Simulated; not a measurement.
**Si_C (site 2) (−1) in a 108-atom cell of SiC (P6_3mc)**

One charge state (−1) of a antisite in SiC (P6_3mc), run in a cell of 108 host atoms with 1 C taken out and 1 Si put in.

Method: plane-wave PAW DFT, r2SCAN; relaxation and single points of a defect supercell at fixed charge in a uniform background.

### 1. Starting point

The cell holds 108 atoms: 55 Si and 53 C. Cell: a = 9.236 Å, b = 9.236 Å, c = 15.108 Å, α = 90.0°, β = 90.0°, γ = 120.0°. It derives from SiC (space group P6_3mc). Nearest the centre at fractional (0.667, 0.667, 0.374): Si104 at 0.00 Å, Si62 at 1.88 Å, Si98 at 1.88 Å, Si50 at 1.88 Å, Si101 at 1.89 Å, C70 at 3.08 Å, C106 at 3.08 Å, C58 at 3.08 Å. The cell carries charge −1.

The host's dielectric constants go in as inputs: (7.09, 7.09, 7.35) for the electrons alone, (10.43, 10.43, 10.95) with the ions, computed on the host (DFPT, PBEsol, on the r2SCAN cell), and a cell off the functional's own equilibrium shifts the ionic part.

The cell's shortest repeat is 9.2 Å.

The total moment is held at 1 μB.

### 2. Geometry, r2SCAN

Random displacements of about 0.05 Å break the site symmetry at the start, so that the relaxation can reach a distorted minimum if there is one. Forces are taken at one point at (¼, ¼, ¼). The cell holds 1 electron more than the neutral one, with a uniform background that keeps it neutral on the whole. The electron count is odd, so at least one spin is unpaired; this run locks the moment at 1 μB.

Contents of qm1_M1.relax/input.yaml:

```yaml
crystal:
  lattice:
    - [9.23599493, 0.0, 0.0]
    - [-4.61799746, 7.99860624, 0.0]
    - [0.0, 0.0, 15.1078644]
  atoms:
    - { symbol: Si, position: [0.11111111, 0.22222222, 0.8329854] }
    - { symbol: Si, position: [0.22222222, 0.11111111, 0.3329854] }
[... 2 atom lines left out ...]
    - { symbol: Si, position: [0.0, 0.0, 0.49972248] }
[... 2 atom lines left out ...]
    - { symbol: C, position: [0.0, 0.0, 0.37436694] }
[... 5 atom lines left out ...]
    - { symbol: Si, position: [0.22222222, 0.44444444, 0.3329854] }
[... 7 atom lines left out ...]
    - { symbol: C, position: [0.22222222, 0.44444444, 0.20799668] }
    - { symbol: C, position: [0.22222222, 0.44444444, 0.54152848] }
[... 2 atom lines left out ...]
    - { symbol: Si, position: [0.22222222, 0.77777778, 0.3329854] }
[... 1 atom line left out ...]
    - { symbol: Si, position: [0.11111111, 0.88888889, 0.16650102] }
    - { symbol: Si, position: [0.0, 0.66666667, 0.49972248] }
[... 2 atom lines left out ...]
    - { symbol: C, position: [0.0, 0.66666667, 0.37436694] }
[... 1 atom line left out ...]
    - { symbol: C, position: [0.22222222, 0.77777778, 0.20799668] }
[... 3 atom lines left out ...]
    - { symbol: Si, position: [0.55555556, 0.11111111, 0.3329854] }
[... 1 atom line left out ...]
    - { symbol: Si, position: [0.44444444, 0.22222222, 0.16650102] }
[... 9 atom lines left out ...]
    - { symbol: Si, position: [0.55555556, 0.44444444, 0.3329854] }
    - { symbol: Si, position: [0.55555556, 0.44444444, 0.66650102] }
    - { symbol: Si, position: [0.44444444, 0.55555556, 0.16650102] }
    - { symbol: Si, position: [0.33333333, 0.33333333, 0.49972248] }
[... 2 atom lines left out ...]
    - { symbol: C, position: [0.33333333, 0.33333333, 0.37436694] }
[... 1 atom line left out ...]
    - { symbol: C, position: [0.55555556, 0.44444444, 0.20799668] }
    - { symbol: C, position: [0.55555556, 0.44444444, 0.54152848] }
[... 2 atom lines left out ...]
    - { symbol: Si, position: [0.55555556, 0.77777778, 0.3329854] }
    - { symbol: Si, position: [0.55555556, 0.77777778, 0.66650102] }
    - { symbol: Si, position: [0.44444444, 0.88888889, 0.16650102] }
    - { symbol: Si, position: [0.33333333, 0.66666667, 0.49972248] }
[... 2 atom lines left out ...]
    - { symbol: C, position: [0.33333333, 0.66666667, 0.37436694] }
[... 1 atom line left out ...]
    - { symbol: C, position: [0.55555556, 0.77777778, 0.20799668] }
    - { symbol: C, position: [0.55555556, 0.77777778, 0.54152848] }
[... 2 atom lines left out ...]
    - { symbol: Si, position: [0.88888889, 0.11111111, 0.3329854] }
[... 2 atom lines left out ...]
    - { symbol: Si, position: [0.66666667, 0.0, 0.49972248] }
[... 2 atom lines left out ...]
    - { symbol: C, position: [0.66666667, 0.0, 0.37436694] }
[... 1 atom line left out ...]
    - { symbol: C, position: [0.88888889, 0.11111111, 0.20799668] }
    - { symbol: C, position: [0.88888889, 0.11111111, 0.54152848] }
[... 2 atom lines left out ...]
    - { symbol: Si, position: [0.88888889, 0.44444444, 0.3329854] }
[... 1 atom line left out ...]
    - { symbol: Si, position: [0.77777778, 0.55555556, 0.16650102] }
    - { symbol: Si, position: [0.66666667, 0.33333333, 0.49972248] }
[... 2 atom lines left out ...]
    - { symbol: C, position: [0.66666667, 0.33333333, 0.37436694] }
[... 1 atom line left out ...]
    - { symbol: C, position: [0.88888889, 0.44444444, 0.20799668] }
    - { symbol: C, position: [0.88888889, 0.44444444, 0.54152848] }
[... 2 atom lines left out ...]
    - { symbol: Si, position: [0.88888889, 0.77777778, 0.3329854] }
    - { symbol: Si, position: [0.88888889, 0.77777778, 0.66650102] }
    - { symbol: Si, position: [0.77777778, 0.88888889, 0.16650102] }
    - { symbol: Si, position: [0.66666667, 0.66666667, 0.49972248] }
[... 2 atom lines left out ...]
    - { symbol: Si, position: [0.66666667, 0.66666667, 0.37436694] }
[... 1 atom line left out ...]
    - { symbol: C, position: [0.88888889, 0.77777778, 0.20799668] }
    - { symbol: C, position: [0.88888889, 0.77777778, 0.54152848] }
    - { symbol: C, position: [0.77777778, 0.88888889, 0.04152848] }
  host:
    repeats: [3, 3, 1]
    atoms:
      - { symbol: Si, position: [0.33333333, 0.66666667, 0.8329854] }
      - { symbol: Si, position: [0.66666667, 0.33333333, 0.3329854] }
      # ... 10 more atoms of the perfect host
total_charge: -1
basis:
  ecutwfc: 500
  xc_grid: 2
hamiltonian:
  xc: r2scan
  pseudopotentials: { kind: paw, paw: { folder: soft_1 } }
kpoints:
  mp_grid: { grid: [1, 1, 1], shift: [0.25, 0.25, 0.25] }
magnetization:
  spin_polarized: true
  initial_magnetization: 1
  spin_locking: { lock_magnetization: hard }
scf:
  occupations: { method: fixed }
  max_iter: 100
output:
  forces: true
  charged_corrections:
    epsilon: [7.09, 7.09, 7.35]
    static_epsilon: [10.43, 10.43, 10.95]
    defect_position: [0.666667, 0.666667, 0.374367]
relax:
  f_tol: 0.02
  max_steps: 80
  random_displacement: { amplitude: 0.05, seed: 246 }
checkpoint:
  write: "../qm1_M1.relax.run"
  compress: false
  write_wavefunctions: true
  write_every: 100000
```

Command:

```console
$ dft run input.yaml --threads 8 --pin off --max-ram 15073MiB --backend cpu --events-out ev --progress --plain --runs-dir out
```

Numbers of over 12 decimals in the logs are rounded to 6 here.

What it wrote:

```text
[... repeated set-up lines and file paths are left out, and long positions are rounded to six places ...]
Warning: This run holds its total moment fixed (magnetization.spin_locking.lock_magnetization: hard) and mixes its density by anderson or broyden (scf.mixing.algorithm, typed or taken by auto). [...]
Engine: dft, aarch64-unknown-linux-gnu
Pseudopotentials: kind: paw
Pseudopotential: Si, paw, valence charge 4, recommended cutoff 500 eV (meta_gga), soft_1/Si.paw
Pseudopotential: C, paw, valence charge 4, recommended cutoff 500 eV (meta_gga), soft_1/C.paw
Functional definition: r2SCAN
  parameter k0 = 0.174
  parameter k1 = 0.065
  parameter a1 = 4.9479
  exchange = r2scan_x(k0 = k0, k1 = k1, a1 = a1)
  correlation = r2scan_c
Crystal: 108 atoms, lattice volume = 1116.095 Å³
Basis set: ecut = 500 eV, 28399 PW (Γ), exchange–correlation on 144×144×240 points (8 copies of the dense FFT grid, shifted against one another)
Bands: 325, of which v1, the nominal top of the filled ones, is band 217 counted from 1 (216 counted from 0)
Symmetry: 1 space group operations
k-points: 1
Non-local potential: Si, projectors of the file, l = 0: 2, l = 1: 2, l = 2: 1
Non-local potential: C, projectors of the file, l = 0: 2, l = 1: 2, l = 2: 1
PAW form: soft (Blöchl's): semilocal exchange-correlation on the pseudo side does not see the compensation charge
PAW frozen core: Si, regenerated for the run's functional (the file was generated under x = pbe(κ = 0.804, μ = 0.219515), c = pbe(β = 0.066725))
PAW frozen core: C, regenerated for the run's functional (the file was generated under x = pbe(κ = 0.804, μ = 0.219515), c = pbe(β = 0.066725))
PAW one-centre angular grid: Si, 302 points (default); XC on 160 Gauss nodes
PAW one-centre angular grid: C, 302 points (default); XC on 219 of its mesh's 2255 points in the sphere
Initial density: superposition of atomic densities (chi_scale 0.1, normalization cell)
Starting moments: Σ|m| = 1 μB on 108 of 108 sites
Initial wavefunctions: pseudopotential atomic-orbital guess
Functional: x = r2scan, c = r2scan; τ floored in thin density (d = 2e-4 eV/Å³)
SCF iter   1: F=—  HF=-48568.593027 eV  |F-HF|=—  |Δ(HF+E_count)|=         —  Δρ=7.12e-2 (↑7.07e-2 ↓7.12e-2)  dr2=2.77e2  dr2_τ=7.32e0  dr2_m=5.91e-3  M=1.000 μB ∫|m|=1.001 μB  β_m=1.20  ethr=3.10e-3  ⟨swp⟩=5.0  Hψ=2228  notcnv=0  defer=209
preconditioner: auto → Resta (q_TF=auto, 2.330 Å⁻¹)  ε∞=3.9  [insulator: Δε(μ)=0.077 eV  Ē_g=13.693 eV  n_scr=244 (ndim 8)  ℏωp=23.1 eV  f_vac=0.000  ε∞_Penn≈3.9]
spin=Collinear: Resta preconditioning applied to the charge; magnetization (m = ρ↑ − ρ↓) channel mixes plain (no charge-response kernel on spin).
SCF iter   2: F=—  HF=-48514.531657 eV  |F-HF|=—  |Δ(HF+E_count)|=    5.41e1  Δρ=4.14e-2 (↑4.14e-2 ↓4.14e-2)  dr2=9.09e1  dr2_τ=3.77e-1  dr2_m=3.29e-4  M=1.000 μB ∫|m|=1.105 μB  β_m=1.20  ethr=3.10e-3  ⟨swp⟩=3.0  Hψ=1111  notcnv=0  defer=212  κ⁻¹=1.0e0(r=1)
SCF iter   3: F=—  HF=-48497.781349 eV  |F-HF|=—  |Δ(HF+E_count)|=    1.68e1  Δρ=1.57e-2 (↑1.57e-2 ↓1.57e-2)  dr2=7.78e0  dr2_τ=3.43e-2  dr2_m=3.36e-4  M=1.000 μB ∫|m|=1.190 μB  β_m=1.20  ethr=3.10e-3  ⟨swp⟩=3.0  Hψ=1000  notcnv=0  defer=211  κ⁻¹=6.2e-2(r=2)
SCF iter   4: F=—  HF=-48498.477008 eV  |F-HF|=—  |Δ(HF+E_count)|=   6.96e-1  Δρ=1.03e-2 (↑1.03e-2 ↓1.03e-2)  dr2=2.74e0  dr2_τ=1.44e-2  dr2_m=3.55e-5  M=1.000 μB ∫|m|=1.168 μB  β_m=1.20  ethr=1.80e-3  ⟨swp⟩=3.0  Hψ=923  notcnv=0  defer=213  κ⁻¹=3.7e-3(r=3)
SCF iter   5: F=—  HF=-48498.910101 eV  |F-HF|=—  |Δ(HF+E_count)|=   4.33e-1  Δρ=1.24e-3 (↑1.24e-3 ↓1.19e-3)  dr2=5.64e-2  dr2_τ=7.64e-4  dr2_m=1.20e-4  M=1.000 μB ∫|m|=1.138 μB  β_m=1.20  ethr=6.32e-4  ⟨swp⟩=2.0  Hψ=774  notcnv=0  defer=212  κ⁻¹=5.3e-5(r=4)
SCF iter   6: F=—  HF=-48498.910697 eV  |F-HF|=—  |Δ(HF+E_count)|=   5.95e-4  Δρ=6.47e-4 (↑6.24e-4 ↓6.47e-4)  dr2=1.64e-2  dr2_τ=1.33e-4  dr2_m=4.93e-5  M=1.000 μB ∫|m|=1.152 μB  β_m=1.20  ethr=1.30e-5  ⟨swp⟩=3.0  Hψ=776  notcnv=0  defer=213  κ⁻¹=3.3e-5(r=5)
SCF iter   7: F=—  HF=-48498.912844 eV  |F-HF|=—  |Δ(HF+E_count)|=   2.15e-3  Δρ=3.15e-4 (↑3.13e-4 ↓3.15e-4)  dr2=3.36e-3  dr2_τ=1.73e-5  dr2_m=8.82e-6  M=1.000 μB ∫|m|=1.153 μB  β_m=1.20  ethr=3.79e-6  ⟨swp⟩=3.0  Hψ=777  notcnv=0  defer=213  κ⁻¹=5.1e-6(r=6)
SCF iter   8: F=—  HF=-48498.913017 eV  |F-HF|=—  |Δ(HF+E_count)|=   1.72e-4  Δρ=1.45e-4 (↑1.37e-4 ↓1.45e-4)  dr2=6.60e-4  dr2_τ=3.54e-6  dr2_m=9.81e-6  M=1.000 μB ∫|m|=1.147 μB  β_m=1.20  ethr=7.77e-7  ⟨swp⟩=2.0  Hψ=1032  notcnv=0  defer=213  κ⁻¹=2.8e-6(r=7)
SCF iter   9: F=—  HF=-48498.913290 eV  |F-HF|=—  |Δ(HF+E_count)|=   2.73e-4  Δρ=6.25e-5 (↑6.17e-5 ↓6.25e-5)  dr2=2.06e-4  dr2_τ=6.09e-7  dr2_m=7.65e-7  M=1.000 μB ∫|m|=1.148 μB  β_m=1.20  ethr=1.52e-7  ⟨swp⟩=3.0  Hψ=876  notcnv=0  defer=213  κ⁻¹=3.6e-7(r=8)
SCF iter  10: F=—  HF=-48498.913333 eV  |F-HF|=—  |Δ(HF+E_count)|=   4.30e-5  Δρ=2.31e-5 (↑2.31e-5 ↓2.12e-5)  dr2=5.15e-5  dr2_τ=1.05e-7  dr2_m=1.54e-6  M=1.000 μB ∫|m|=1.149 μB  β_m=1.20  ethr=4.77e-8  ⟨swp⟩=2.0  Hψ=769  notcnv=0  defer=213  κ⁻¹=1.8e-7(r=8)
SCF iter  11: F=—  HF=-48498.913337 eV  |F-HF|=—  |Δ(HF+E_count)|=   3.43e-6  Δρ=1.33e-5 (↑1.33e-5 ↓1.31e-5)  dr2=9.53e-6  dr2_τ=2.75e-8  dr2_m=6.23e-8  M=1.000 μB ∫|m|=1.149 μB  β_m=1.20  ethr=2.31e-9  ⟨swp⟩=2.5  Hψ=1856  notcnv=0  κ⁻¹=4.4e-7(r=8)
SCF iter  12: F=—  HF=-48498.913336 eV  |F-HF|=—  |Δ(HF+E_count)|=   3.78e-7  Δρ=6.55e-6 (↑6.55e-6 ↓6.15e-6)  dr2=3.37e-6  dr2_τ=8.88e-9  dr2_m=6.96e-8  M=1.000 μB ∫|m|=1.148 μB  β_m=1.20  ethr=2.20e-9  ⟨swp⟩=4.0  Hψ=1526  notcnv=0  κ⁻¹=2.2e-7(r=8)
SCF iter  13: F=-48498.913336 eV  HF=-48498.913336 eV  |F-HF|=5.51e-8  |Δ(HF+E_count)|=   1.31e-7  Δρ=2.75e-6 (↑2.75e-6 ↓2.74e-6)  dr2=3.07e-7  dr2_τ=1.61e-9  dr2_m=2.00e-9  M=1.000 μB ∫|m|=1.149 μB  ethr=7.79e-10  ⟨swp⟩=3.0  Hψ=1418  notcnv=0
SCF 1 converged in 13 iterations: F = -48498.913336 eV  dr2 = 3.07e-7
  greatest PAW one-centre occupation: 0.778 electrons in one spin orbital (limit 2), on the Si atom at site 103 (counted from 0), in its partial waves of l = 0
relax step   1: F+E_penalty+E_count = -48498.91333633 eV  Δ(F+E_penalty+E_count) = +0.000e0 eV  max|allowed force component| = 1.007e1 eV/Å  Δτ_max = 0.0000 Å  (13 SCF iters, dr2 threshold 1.00e-5 eV, accepted)
[... the SCF cycles and remarks between the steps are left out from here to the last step ...]
relax step   2: F+E_penalty+E_count = -48505.57141764 eV  Δ(F+E_penalty+E_count) = -6.658e0 eV  max|allowed force component| = 2.066e0 eV/Å  Δτ_max = 0.1947 Å  (8 SCF iters, dr2 threshold 1.00e-4 eV, accepted)
relax step   3: F+E_penalty+E_count = -48506.96026097 eV  Δ(F+E_penalty+E_count) = -1.389e0 eV  max|allowed force component| = 2.895e-1 eV/Å  Δτ_max = 0.1248 Å  (7 SCF iters, dr2 threshold 1.00e-4 eV, accepted)
relax step   4: F+E_penalty+E_count = -48506.96982910 eV  Δ(F+E_penalty+E_count) = -9.568e-3 eV  max|allowed force component| = 1.227e-1 eV/Å  Δτ_max = 0.0357 Å  (8 SCF iters, dr2 threshold 5.24e-6 eV, accepted)
relax step   5: F+E_penalty+E_count = -48506.97595012 eV  Δ(F+E_penalty+E_count) = -6.121e-3 eV  max|allowed force component| = 9.001e-3 eV/Å  Δτ_max = 0.0131 Å  (8 SCF iters, dr2 threshold 9.42e-7 eV, accepted)
iter 1 solved again at ethr=3.42e-11 eV; its pass at ethr=3.10e-3 eV (dr2=1.48e-7 eV) is discarded
SCF iter   1: F=—  HF=-48506.975950 eV  |F-HF|=—  |Δ(HF+E_count)|=         —  Δρ=1.70e-6 (↑1.55e-6 ↓1.70e-6)  dr2=1.47e-7  dr2_τ=4.50e-10  dr2_m=1.63e-9  M=1.000 μB ∫|m|=1.150 μB  β_m=1.20  ethr=3.42e-11  ⟨swp⟩=1.0  Hψ=1464  notcnv=0  defer=208
SCF iter   2: F=-48506.975950 eV  HF=-48506.975950 eV  |F-HF|=1.30e-8  |Δ(HF+E_count)|=   2.01e-8  Δρ=1.20e-6 (↑1.15e-6 ↓1.20e-6)  dr2=5.85e-8  dr2_τ=2.34e-10  dr2_m=1.62e-10  M=1.000 μB ∫|m|=1.150 μB  ethr=2.31e-11  ⟨swp⟩=2.0  Hψ=1794  notcnv=0
SCF 6 converged in 2 iterations: F = -48506.975950 eV  dr2 = 5.85e-8
relax step   6: F+E_penalty+E_count = -48506.97595018 eV  Δ(F+E_penalty+E_count) = -5.359e-8 eV  max|allowed force component| = 9.025e-3 eV/Å  Δτ_max = 0.0000 Å  (2 SCF iters, accepted)
NSCF: frozen V_eff on 1 k-points
the band table was solved once a step of the walk had ended and its energy, with any forces and stress, was formed, with the checks that follow a solve (3464 applications of the Hamiltonian). They found nothing against the state; [...]
iter 1 solved again at ethr=1.35e-11 eV; its pass at ethr=3.10e-3 eV (dr2=5.84e-8 eV) is discarded
SCF iter   1: F=—  HF=-48506.975950 eV  |F-HF|=—  |Δ(HF+E_count)|=         —  Δρ=1.20e-6 (↑1.15e-6 ↓1.20e-6)  dr2=5.85e-8  dr2_τ=2.34e-10  dr2_m=1.63e-10  M=1.000 μB ∫|m|=1.150 μB  β_m=1.20  ethr=1.35e-11  ⟨swp⟩=1.0  Hψ=1806  notcnv=0
SCF iter   2: F=-48506.975950 eV  HF=-48506.975950 eV  |F-HF|=1.55e-8  |Δ(HF+E_count)|=   1.20e-8  Δρ=8.93e-7 (↑8.80e-7 ↓8.93e-7)  dr2=2.72e-8  dr2_τ=1.23e-10  dr2_m=3.18e-11  M=1.000 μB ∫|m|=1.150 μB  ethr=1.35e-11  ⟨swp⟩=3.0  Hψ=1103  notcnv=0
SCF 7 converged in 2 iterations: F = -48506.975950 eV  dr2 = 2.72e-8
NSCF: frozen V_eff on 1 k-points
the band table was solved once a step of the walk had ended and its energy, with any forces and stress, was formed, with the checks that follow a solve (2108 applications of the Hamiltonian). They found nothing against the state; [...]
SCF converged after 2 iterations
Stability not checked: this state was not tested for a lower state beside it, because the mixer in use, unlike msr1, does not test its closes by its own steps (another_mixer; see scf.mixing.algorithm and scf.lower_state_search)
Magnetization: 1.0000 μB (217.0000 up, 216.0000 down)
Absolute magnetization: 1.1531 μB (∫|ρ↑−ρ↓|, with the PAW one-centre terms)
Spin contamination: 0.0008 ħ² per cell (⟨S²⟩ above its minimum at these occupations)
Per-site moments (μB) at R_I (Å): [(0.00106206, 0.775592), (0.00168247, 0.764456), (0.00206036, 0.776147), [... 105 left out ...]
Free energy (F): -48506.975950 eV
Harris-Foulkes:  -48506.975950 eV  (|F-HF|=1.55e-8)
Internal energy: -48506.975950 eV  (E = F + TS)
E sigma→0 (E₀):  -48506.975950 eV
Fermi energy:    12.164439 (↑ 12.164439, ↓ 9.750881) eV
--- Per-component energies (eV) ---
  E_band       = 1409.021122
  E_kinetic    = 7206.879824
  E_local      = -5092.064443  (includes V_loc(G=0)·N_el)
  E_nonlocal   = 2392.640660
  E_hartree    = 1742.876665
  E_xc         = -5505.089422
  E_vxc        = -6378.695221  (∫ρ·V_xc dr)
  E_paw        = -33894.561111  (= ΣΔE_a)
  E_vpaw       = -501.684018  (= ΣTr[D̂ρ^β])
  E_aug_tail   = 0.000816  (compensation charges beyond the density's cutoff)
  E_vtau       = 296.190191  (kinetic-family band-sum trace: ∫τ·v_τ [+ j·A + Jᵃ·Aᵃ] dr)
  E_ewald      = -15352.142103
  E_core_change = -5.516836  (= ΣΔE_core)
  E_smearing   = -0.000000  (= −TS)
  E_closure    = 0.000000  (closes the sum)
  E_deformation_potential = -18.196918  (in the stress; not in F)
  Σ components = -48506.975950   (vs F -48506.975950, Δ=0.00e0)
--- Forces (eV/Å), atoms counted from 1 ---
  atom   1  Si    -0.00427957    -0.00107188    -0.00383192
  atom   2  Si     0.00137456    -0.00479291    -0.00126822
  [... 47 atoms left out ...]
  atom  50  Si    -0.00029273     0.00847315    -0.00960602
  [... 7 atoms left out ...]
  atom  58  C      0.00088270     0.00244452     0.00173377
  [... 3 atoms left out ...]
  atom  62  Si     0.00798098    -0.00372147    -0.00130383
  [... 5 atoms left out ...]
  atom  68  C     -0.00063173    -0.00242899    -0.00500857
  [... 1 atom left out ...]
  atom  70  C     -0.00382208     0.00517886     0.00221013
  [... 9 atoms left out ...]
  atom  80  C      0.00318593    -0.00550171    -0.00430421
  [... 17 atoms left out ...]
  atom  98  Si    -0.00446991     0.00098066    -0.00112197
  [... 2 atoms left out ...]
  atom 101  Si    -0.00172612    -0.00363774    -0.00060465
  [... 2 atoms left out ...]
  atom 104  Si    -0.00117867    -0.00248579    -0.00118326
  [... 1 atom left out ...]
  atom 106  C      0.00189055    -0.00038367     0.00030012
  [... 2 atoms left out ...]
  max |Σ_I F_I| component: 6.22e-2 eV/Å
--- Charged-cell corrections in eV (Makov–Payne, q = -1.000 e, ε = [10.430, 10.430, 10.950]) ---
  F (periodic)     = -48506.975950  (uncorrected; the corrections below are reported, never added to it)
  E_corr1          = +0.166523  (monopole, q²α_M/2ε̄L, of the cell on which ε is isotropic)
  F Makov-Payne    = -48506.809427  (F + E_corr1; no measured alignment; for a localised charge, not one spread in a band: unchecked)
  no potential alignment in this run, which stands beside a crystal: run the host's input off dft write-host-input, and read the two finished runs by dft place-levels (neither reads a slab, a wire or a sheet, whose cell leaves a vacuum)
--- Band table (eV) ---
  k-point 0 ↑: bands = ["-6.4235", "-6.1461", "-5.9555", "-5.9073", [... 317 left out ...] "18.1553", "18.1951", "18.2075", "18.2399"]
  k-point 0 ↓: bands = ["-6.4075", "-6.1300", "-5.9399", "-5.8914", [... 317 left out ...] "18.1718", "18.2139", "18.2261", "18.2624"]
--- Relaxed structure (6 steps of the walk, 6 accepted, 0 SCFs on fresh bases) ---
  F+E_penalty+E_count = -48506.97595018 eV   max|allowed force component| = 9.025e-3 eV/Å
  atoms:
    - { symbol: Si, position: [0.111588, 0.221407, 0.832974] }
    - { symbol: Si, position: [0.221060, 0.111863, 0.332785] }
    [... 47 atoms left out ...]
    - { symbol: Si, position: [0.539975, 0.417427, 0.326476] }
    [... 7 atoms left out ...]
    - { symbol: C, position: [0.552347, 0.439726, 0.203405] }
    [... 3 atoms left out ...]
    - { symbol: Si, position: [0.539438, 0.793504, 0.325914] }
    [... 5 atoms left out ...]
    - { symbol: C, position: [0.326285, 0.667554, 0.375079] }
    [... 1 atom left out ...]
    - { symbol: C, position: [0.552472, 0.780477, 0.202875] }
    [... 9 atoms left out ...]
    - { symbol: C, position: [0.665317, 0.006609, 0.375090] }
    [... 17 atoms left out ...]
    - { symbol: Si, position: [0.915369, 0.792855, 0.326516] }
    [... 2 atoms left out ...]
    - { symbol: Si, position: [0.665818, 0.667006, 0.517827] }
    [... 2 atoms left out ...]
    - { symbol: Si, position: [0.664479, 0.668314, 0.374925] }
    [... 1 atom left out ...]
    - { symbol: C, position: [0.893544, 0.780875, 0.203450] }
    [... 2 atoms left out ...]
```

Run time: 4.4 min. Hardware: 8 threads of Arm Neoverse V1, shared host; peak memory 5.4 GiB; 34 min of CPU time.

Relaxation path:

```csv
step,energy less that of the first step (eV),largest force component (eV/Å)
1,0.0000,10.0693
2,-6.6581,2.0661
3,-8.0469,0.2895
4,-8.0565,0.1227
5,-8.0626,0.0090
6,-8.0626,0.0090
```

The atoms that moved most (Å, from the sites as typed, ahead of the random displacement, the mean shift of all atoms taken out):

```csv
atom,dx,dy,dz,length
Si62,-0.219,0.126,-0.111,0.275
Si101,-0.006,0.003,0.270,0.270
Si50,-0.016,-0.216,-0.102,0.239
Si98,0.178,0.121,-0.102,0.238
C70,-0.038,0.022,-0.081,0.092
C71,-0.039,0.023,0.080,0.092
C59,-0.006,-0.043,0.076,0.088
C107,0.032,0.023,0.076,0.086
```

The largest force component ends at 0.0090 eV/Å, within the tolerance of 0.02 eV/Å. The energy fell by 8.06 eV, counted from the randomly displaced start.

Neighbours of Si104 at the end:

```csv
atom,distance (Å)
Si62,2.134
Si98,2.136
Si50,2.136
Si101,2.159
C68,3.120
C80,3.121
C56,3.125
C8,3.126
C32,3.131
C92,3.131
C70,3.158
C71,3.160
C58,3.171
C106,3.173
C107,3.178
C59,3.179
```

[end of part 1 of 2]

[Logs are printed without paths, hosts, clocks, repeated set-up lines and the standing remarks that a program may print on its own settings, such as how far it seeks lower states.]

[Hosts, paths, dates, database ids (printed as entryN), source tags and the programs' standing remarks are cut or masked in the printed files.]

[A defect's name tells the site on which it was built; relaxed atoms can leave that site.]

[For some hosts the program warned that the k-mesh of the response run may be too coarse for force constants and the static dielectric constant; such warnings are not shown here.]
